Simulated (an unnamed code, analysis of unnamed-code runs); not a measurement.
## Li3VO4 (Pmn2_1): V_O (site 2), q = +1

Aim: the structure, spin and electronic states of V_O (site 2) in Li3VO4 (Pmn2_1) with charge +1. The model is a cell of 256 host atoms with 1 O taken out.

Calculated with the unnamed code; plane-wave PAW DFT, LDA; relaxation and single points of a defect supercell at fixed charge in a uniform background.

**1. Set-up**

The cell holds 255 atoms: 96 Li, 32 V and 127 O. Its edges and angles: a = 14.362 Å, b = 15.682 Å, c = 16.332 Å, α = 53.3°, β = 61.0°, γ = 65.7°. It derives from Li3VO4 (space group Pmn2_1). Nearest the centre at fractional (0.311, 0.494, 0.756): V110 at 1.70 Å, Li36 at 1.92 Å, Li38 at 1.92 Å, Li105 at 1.94 Å, O62 at 2.76 Å, O119 at 2.81 Å, O120 at 2.81 Å, Li41 at 2.89 Å. The cell carries charge +1.

Screening for the image-charge correction: ε∞ = (3.32, 3.19, 3.41), ε0 = (6.21, 5.90, 7.18), computed on the host (DFPT, PBEsol, on the LDA cell), and a cell off the functional's own equilibrium shifts the ionic part.

The cell's shortest repeat is 14.4 Å.

Spin is on, and the cell's moment is fixed at 1 μB.

**2. Relaxation, LDA**

Random displacements of about 0.08 Å break the site symmetry at the start, so that the relaxation can reach a distorted minimum if there is one. Forces are taken at the zone centre alone. The cell holds 1 electron fewer than the neutral one, with a uniform background that keeps it neutral on the whole. The electron count is odd, so at least one spin is unpaired; this run locks the moment at 1 μB.

Input file qp1_M1.relax_smeared/input.yaml:

```yaml
crystal:
  lattice:
    - [0.0, 5.32810379, 4.8145771]
    - [6.18849757, 0.0, 4.8145771]
    - [6.18849757, 5.32810379, 0.0]
  atoms:
    - { symbol: Li, position: [0.21530853, 0.79555643, 0.45186853] }
    - { symbol: Li, position: [0.71530853, 0.29555643, 0.95186853] }
    - { symbol: Li, position: [0.29555643, 0.21530853, 0.03726652] }
    - { symbol: Li, position: [0.79555643, 0.71530853, 0.53726652] }
    - { symbol: Li, position: [0.04813147, 0.46273348, 0.28469147] }
    - { symbol: Li, position: [0.54813147, 0.96273348, 0.78469147] }
    - { symbol: Li, position: [0.46273348, 0.54813147, 0.20444357] }
    - { symbol: Li, position: [0.96273348, 0.04813147, 0.70444357] }
    - { symbol: Li, position: [0.34032429, 0.670966, 0.829034] }
    - { symbol: Li, position: [0.84032429, 0.170966, 0.329034] }
    - { symbol: Li, position: [0.170966, 0.34032429, 0.65967571] }
    - { symbol: Li, position: [0.670966, 0.84032429, 0.15967571] }
    - { symbol: V, position: [0.08521509, 0.91628243, 0.08371757] }
    - { symbol: V, position: [0.58521509, 0.41628243, 0.58371757] }
    - { symbol: V, position: [0.41628243, 0.08521509, 0.41478491] }
    - { symbol: V, position: [0.91628243, 0.58521509, 0.91478491] }
    - { symbol: O, position: [0.10247484, 0.0087914, 0.21827506] }
    - { symbol: O, position: [0.60247484, 0.5087914, 0.71827506] }
    - { symbol: O, position: [0.40996991, 0.23874972, 0.76125028] }
    - { symbol: O, position: [0.90996991, 0.73874972, 0.26125028] }
    - { symbol: O, position: [0.32954129, 0.78172494, 0.9912086] }
    - { symbol: O, position: [0.82954129, 0.28172494, 0.4912086] }
    - { symbol: O, position: [0.0087914, 0.60247484, 0.67045871] }
    - { symbol: O, position: [0.5087914, 0.10247484, 0.17045871] }
    - { symbol: O, position: [0.28172494, 0.32954129, 0.39752516] }
    - { symbol: O, position: [0.78172494, 0.82954129, 0.89752516] }
    - { symbol: O, position: [0.12265741, 0.48736876, 0.01263124] }
    - { symbol: O, position: [0.62265741, 0.98736876, 0.51263124] }
    - { symbol: O, position: [0.48736876, 0.62265741, 0.37734259] }
    - { symbol: O, position: [0.98736876, 0.12265741, 0.87734259] }
    - { symbol: O, position: [0.23874972, 0.90996991, 0.59003009] }
    - { symbol: O, position: [0.73874972, 0.40996991, 0.09003009] }
  supercell: [2, 2, 2]
  defects: [{ vacancy: 59 }]
total_charge: 1
basis:
  ecutwfc: 420
  xc_grid: 2
hamiltonian:
  xc: lda
kpoints:
  mp_grid: { grid: [1, 1, 1] }
magnetization:
  spin_polarized: true
  initial_magnetization: 1
  spin_locking: { lock_magnetization: hard }
scf:
  occupations: { method: fermi_dirac, width: 0.01 }
  max_iter: 100
output:
  forces: true
  charged_corrections: { epsilon: [3.32, 3.19, 3.41], static_epsilon: [6.21, 5.9, 7.18] }
relax:
  f_tol: 0.01
  max_steps: 80
  random_displacement: { amplitude: 0.08, seed: 7 }
checkpoint:
  write: "../qp1_M1.relax_smeared.run"
  compress: false
  write_wavefunctions: true
  write_every: 100000
```

The run is started by

```console
$ dft run input.yaml --threads 12 --pin off --max-ram 56524MiB --backend cuda --events-out ev --progress --plain --runs-dir out
```

Numbers of over 12 decimals in the logs are rounded to 6 here.

What it wrote:

```text
[... repeated set-up lines and file paths are left out, and long positions are rounded to six places ...]
Engine: dft, aarch64-unknown-linux-gnu
Pseudopotentials: kind: paw
Pseudopotential: Li, paw, valence charge 3, recommended cutoff 420 eV (normal), Li.paw
Pseudopotential: V, paw, valence charge 13, recommended cutoff 420 eV (normal), V.paw
Pseudopotential: O, paw, valence charge 6, recommended cutoff 420 eV (normal), O.paw
Functional definition: SPW92
  exchange = slater_x
  correlation = pw_c
[...]
Crystal: 255 atoms, lattice volume = 2540.014 Å³
Basis set: ecut = 420 eV, 49591 PW (Γ), exchange–correlation on 192×216×240 points (8 copies of the dense FFT grid, shifted against one another)
Bands: 988, of which v1, the nominal top of the filled ones, is band 733 counted from 1 (732 counted from 0)
Symmetry: 1 space group operations
k-points: 1
Non-local potential: Li, projectors of the file, l = 0: 3, l = 1: 2, l = 2: 1
Non-local potential: V, projectors of the file, l = 0: 3, l = 1: 2, l = 2: 3, l = 3: 1
Non-local potential: O, projectors of the file, l = 0: 2, l = 1: 2, l = 2: 1
PAW form: soft (Blöchl's): semilocal exchange-correlation on the pseudo side does not see the compensation charge
PAW frozen core: V, regenerated for the run's functional, and the local potential with it (the file was generated under x = pbe(κ = 0.804, μ = 0.219515), c = pbe(β = 0.066725))
PAW frozen core: O, regenerated for the run's functional, and the local potential with it (the file was generated under x = pbe(κ = 0.804, μ = 0.219515), c = pbe(β = 0.066725))
PAW one-centre angular grid: Li, 110 points (default); XC on 64 Gauss nodes
PAW one-centre angular grid: V, 590 points (default); XC on 64 Gauss nodes
PAW one-centre angular grid: O, 110 points (default); XC on 64 Gauss nodes
Initial density: superposition of atomic densities (chi_scale 0.1, normalization cell, long waves kept (reshape's long-wave potential 0.30 eV rms))
Starting moments: Σ|m| = 1 μB on 255 of 255 sites
Initial wavefunctions: pseudopotential atomic-orbital guess
[...]
Functional: x = slater, c = lda
SCF iter   1: F=—  HF=-181747.253763 eV  |F-HF|=—  |Δ(HF+E_count)|=         —  Δρ=4.88e-2 (↑4.88e-2 ↓4.77e-2)  dr2=3.04e2  dr2_m=2.96e-1  M=1.000 μB ∫|m|=1.062 μB  β_m=0.30  ethr=3.10e-3  ⟨swp⟩=5.0  Hψ=6342  notcnv=0  defer=188
preconditioner: auto → Resta (q_TF=auto, 2.489 Å⁻¹)  ε∞=5.1  [insulator: Δε(μ)=0.082 eV  Ē_g=11.590 eV  σ=0.010 eV  W_gap=0.97  n_scr=670 (ndim 8)  ℏωp=23.5 eV  f_vac=0.000  D(μ)=3.18/eV (n_scr^D=0)  ε∞_Penn≈5.1]
spin=Collinear: Resta preconditioning applied to the charge; magnetization (m = ρ↑ − ρ↓) channel mixes plain (no charge-response kernel on spin).
SCF iter   2: F=—  HF=-181712.482480 eV  |F-HF|=—  |Δ(HF+E_count)|=    3.48e1  Δρ=2.66e-2 (↑2.57e-2 ↓2.66e-2)  dr2=7.08e1  dr2_m=1.16e-1  M=1.000 μB ∫|m|=1.065 μB  β_m=0.30  ethr=3.10e-3  ⟨swp⟩=3.0  Hψ=3768  notcnv=0  defer=496
[...]
SCF iter  16: F=-181697.996635 eV  HF=-181697.996637 eV  |F-HF|=1.25e-6  |Δ(HF+E_count)|=   2.50e-7  Δρ=3.70e-6 (↑3.70e-6 ↓3.36e-6)  dr2=1.51e-6  dr2_m=6.74e-9  M=1.000 μB ∫|m|=1.164 μB  ethr=1.71e-10  ⟨swp⟩=3.0  Hψ=4060  notcnv=0
SCF 1 converged in 16 iterations: F = -181697.996635 eV  dr2 = 1.51e-6
  greatest PAW one-centre occupation: 1.000 electrons in one spin orbital (limit 2), on the Li atom at site 226 (counted from 0), in its partial waves of l = 0
relax step   1: F+E_penalty+E_count = -181697.99663538 eV  Δ(F+E_penalty+E_count) = +0.000e0 eV  max|allowed force component| = 7.226e0 eV/Å  Δτ_max = 0.0000 Å  (16 SCF iters, dr2 threshold 2.50e-6 eV, accepted)
[...]
Starting moments: Σ|m| = 1 μB on 255 of 255 sites; this step starts from the density that it was given
[...]
iter 1 solved again at ethr=1.32e-4 eV; its pass at ethr=3.10e-3 eV (dr2=1.93e0 eV) is discarded
SCF iter   1: F=—  HF=-181707.822046 eV  |F-HF|=—  |Δ(HF+E_count)|=         —  Δρ=5.31e-3 (↑5.31e-3 ↓4.92e-3)  dr2=1.94e0  dr2_m=3.29e-2  M=1.000 μB ∫|m|=1.134 μB  β_m=0.30  ethr=1.32e-4  ⟨swp⟩=1.0  Hψ=8291  notcnv=0  defer=194
[...]
SCF 2 converged in 9 iterations: F = -181707.397109 eV  dr2 = 6.26e-5
[...]
SCF 3 converged in 9 iterations: F = -181711.138913 eV  dr2 = 3.14e-5
[...]
SCF 4 converged in 9 iterations: F = -181711.434895 eV  dr2 = 3.58e-6
[...]
SCF 5 converged in 8 iterations: F = -181711.491113 eV  dr2 = 1.95e-6
[...]
SCF 6 converged in 9 iterations: F = -181711.492518 eV  dr2 = 2.74e-8
[...]
SCF 7 converged in 8 iterations: F = -181711.492792 eV  dr2 = 2.43e-8
[...]
SCF converged after 8 iterations
[...]
- { symbol: Li, position: [0.731656, 0.774248, 0.101538] }
    - { symbol: Li, position: [0.981797, 0.523996, 0.352514] }
    - { symbol: Li, position: [0.668313, 0.832793, 0.417432] }
    - { symbol: Li, position: [0.920350, 0.585367, 0.164517] }
    - { symbol: Li, position: [0.586898, 0.670787, 0.327850] }
    - { symbol: Li, position: [0.835426, 0.919601, 0.080353] }
    - { symbol: V, position: [0.542417, 0.958558, 0.041564] }
    - { symbol: V, position: [0.792783, 0.707652, 0.291658] }
    - { symbol: V, position: [0.708583, 0.542472, 0.207126] }
    - { symbol: V, position: [0.958026, 0.792270, 0.457964] }
    - { symbol: O, position: [0.551988, 0.504359, 0.109442] }
    - { symbol: O, position: [0.799331, 0.752679, 0.361182] }
    - { symbol: O, position: [0.705287, 0.618625, 0.379601] }
    - { symbol: O, position: [0.954172, 0.868352, 0.132020] }
    - { symbol: O, position: [0.662978, 0.889042, 0.497542] }
    - { symbol: O, position: [0.915129, 0.640725, 0.245609] }
    - { symbol: O, position: [0.503873, 0.801457, 0.334995] }
    - { symbol: O, position: [0.755002, 0.550648, 0.085211] }
    - { symbol: O, position: [0.641405, 0.664875, 0.197958] }
    - { symbol: O, position: [0.890237, 0.914121, 0.449726] }
    - { symbol: O, position: [0.561608, 0.744023, 0.005854] }
    - { symbol: O, position: [0.810253, 0.991878, 0.258351] }
    - { symbol: O, position: [0.743531, 0.810861, 0.188851] }
    - { symbol: O, position: [0.994494, 0.561027, 0.439100] }
    - { symbol: O, position: [0.618074, 0.952229, 0.297998] }
    - { symbol: O, position: [0.869876, 0.704800, 0.044909] }
    - { symbol: Li, position: [0.608071, 0.897714, 0.726240] }
    - { symbol: Li, position: [0.857214, 0.647761, 0.976378] }
    - { symbol: Li, position: [0.654800, 0.606360, 0.515359] }
    - { symbol: Li, position: [0.897482, 0.858746, 0.768574] }
    - { symbol: Li, position: [0.526276, 0.734849, 0.643878] }
    - { symbol: Li, position: [0.774359, 0.981147, 0.892595] }
    - { symbol: Li, position: [0.732260, 0.774072, 0.602830] }
    - { symbol: Li, position: [0.979127, 0.523003, 0.854681] }
    - { symbol: Li, position: [0.670262, 0.835831, 0.914300] }
    - { symbol: Li, position: [0.921091, 0.585307, 0.664926] }
    - { symbol: Li, position: [0.586488, 0.669925, 0.830833] }
    - { symbol: Li, position: [0.834913, 0.921017, 0.580066] }
    - { symbol: V, position: [0.541875, 0.958557, 0.542573] }
    - { symbol: V, position: [0.793499, 0.708014, 0.792190] }
    - { symbol: V, position: [0.709583, 0.542293, 0.707938] }
    - { symbol: V, position: [0.958115, 0.792916, 0.957421] }
    - { symbol: O, position: [0.553609, 0.504382, 0.608587] }
    - { symbol: O, position: [0.801756, 0.754609, 0.859269] }
    - { symbol: O, position: [0.706197, 0.619037, 0.880976] }
    - { symbol: O, position: [0.954409, 0.870850, 0.630416] }
    - { symbol: O, position: [0.664557, 0.891387, 0.995408] }
    - { symbol: O, position: [0.916264, 0.640659, 0.746056] }
    - { symbol: O, position: [0.504642, 0.801261, 0.835091] }
    - { symbol: O, position: [0.755959, 0.550611, 0.585873] }
    - { symbol: O, position: [0.642212, 0.664352, 0.699627] }
    - { symbol: O, position: [0.890658, 0.914715, 0.949201] }
    - { symbol: O, position: [0.555498, 0.736615, 0.513608] }
    - { symbol: O, position: [0.811023, 0.994583, 0.756312] }
    - { symbol: O, position: [0.744387, 0.811134, 0.689213] }
    - { symbol: O, position: [0.993792, 0.560952, 0.938685] }
    - { symbol: O, position: [0.619291, 0.955570, 0.795039] }
    - { symbol: O, position: [0.869702, 0.704266, 0.545969] }
```

Elapsed: 20 s, on 1 × NVIDIA GB200 with 12 threads of Arm Neoverse V2, shared host; peak memory 4.1 GiB.

Relaxation path:

```
step  energy less that of the first step (eV)  largest force component (eV/Å)
   1                                   0.0000                          7.2265
   3                                 -13.1423                          0.5074
   5                                 -13.4945                          0.0423
   7                                 -13.4962                          0.0049
```

The atoms that moved most (Å, from the sites as typed, ahead of the random displacement, the mean shift of all atoms taken out):

```
 atom      dx      dy      dz  length
Li105   0.000   0.063   0.595   0.598
 Li36  -0.268   0.185  -0.086   0.337
 Li38   0.268   0.186  -0.085   0.337
 V110   0.000  -0.169  -0.003   0.169
 O250   0.000   0.011  -0.126   0.127
Li226  -0.059   0.036   0.053   0.087
Li228   0.059   0.036   0.053   0.087
 Li41   0.000   0.036  -0.060   0.070
```

The largest force component ends at 0.0049 eV/Å, within the tolerance of 0.01 eV/Å. The energy fell by 13.50 eV, counted from the randomly displaced start.

The atoms nearest to the centre after the run:

```
 atom  distance (Å)
 V110         1.861
 Li36         2.255
 Li38         2.259
Li105         2.541
  O62         2.706
 O119         2.833
 O120         2.837
 Li41         2.949
```

(Part 1 of 2 ends here.)

[Logs are printed without paths, hosts, clocks, repeated set-up lines and the standing remarks that a program may print on its own settings, such as how far it seeks lower states.]

[Hosts, paths, dates, database ids (printed as entryN), source tags and the programs' standing remarks are cut or masked in the printed files.]

[A defect's name tells the site on which it was built; relaxed atoms can leave that site.]

[For some hosts the program warned that the k-mesh of the response run may be too coarse for force constants and the static dielectric constant; such warnings are not shown here.]
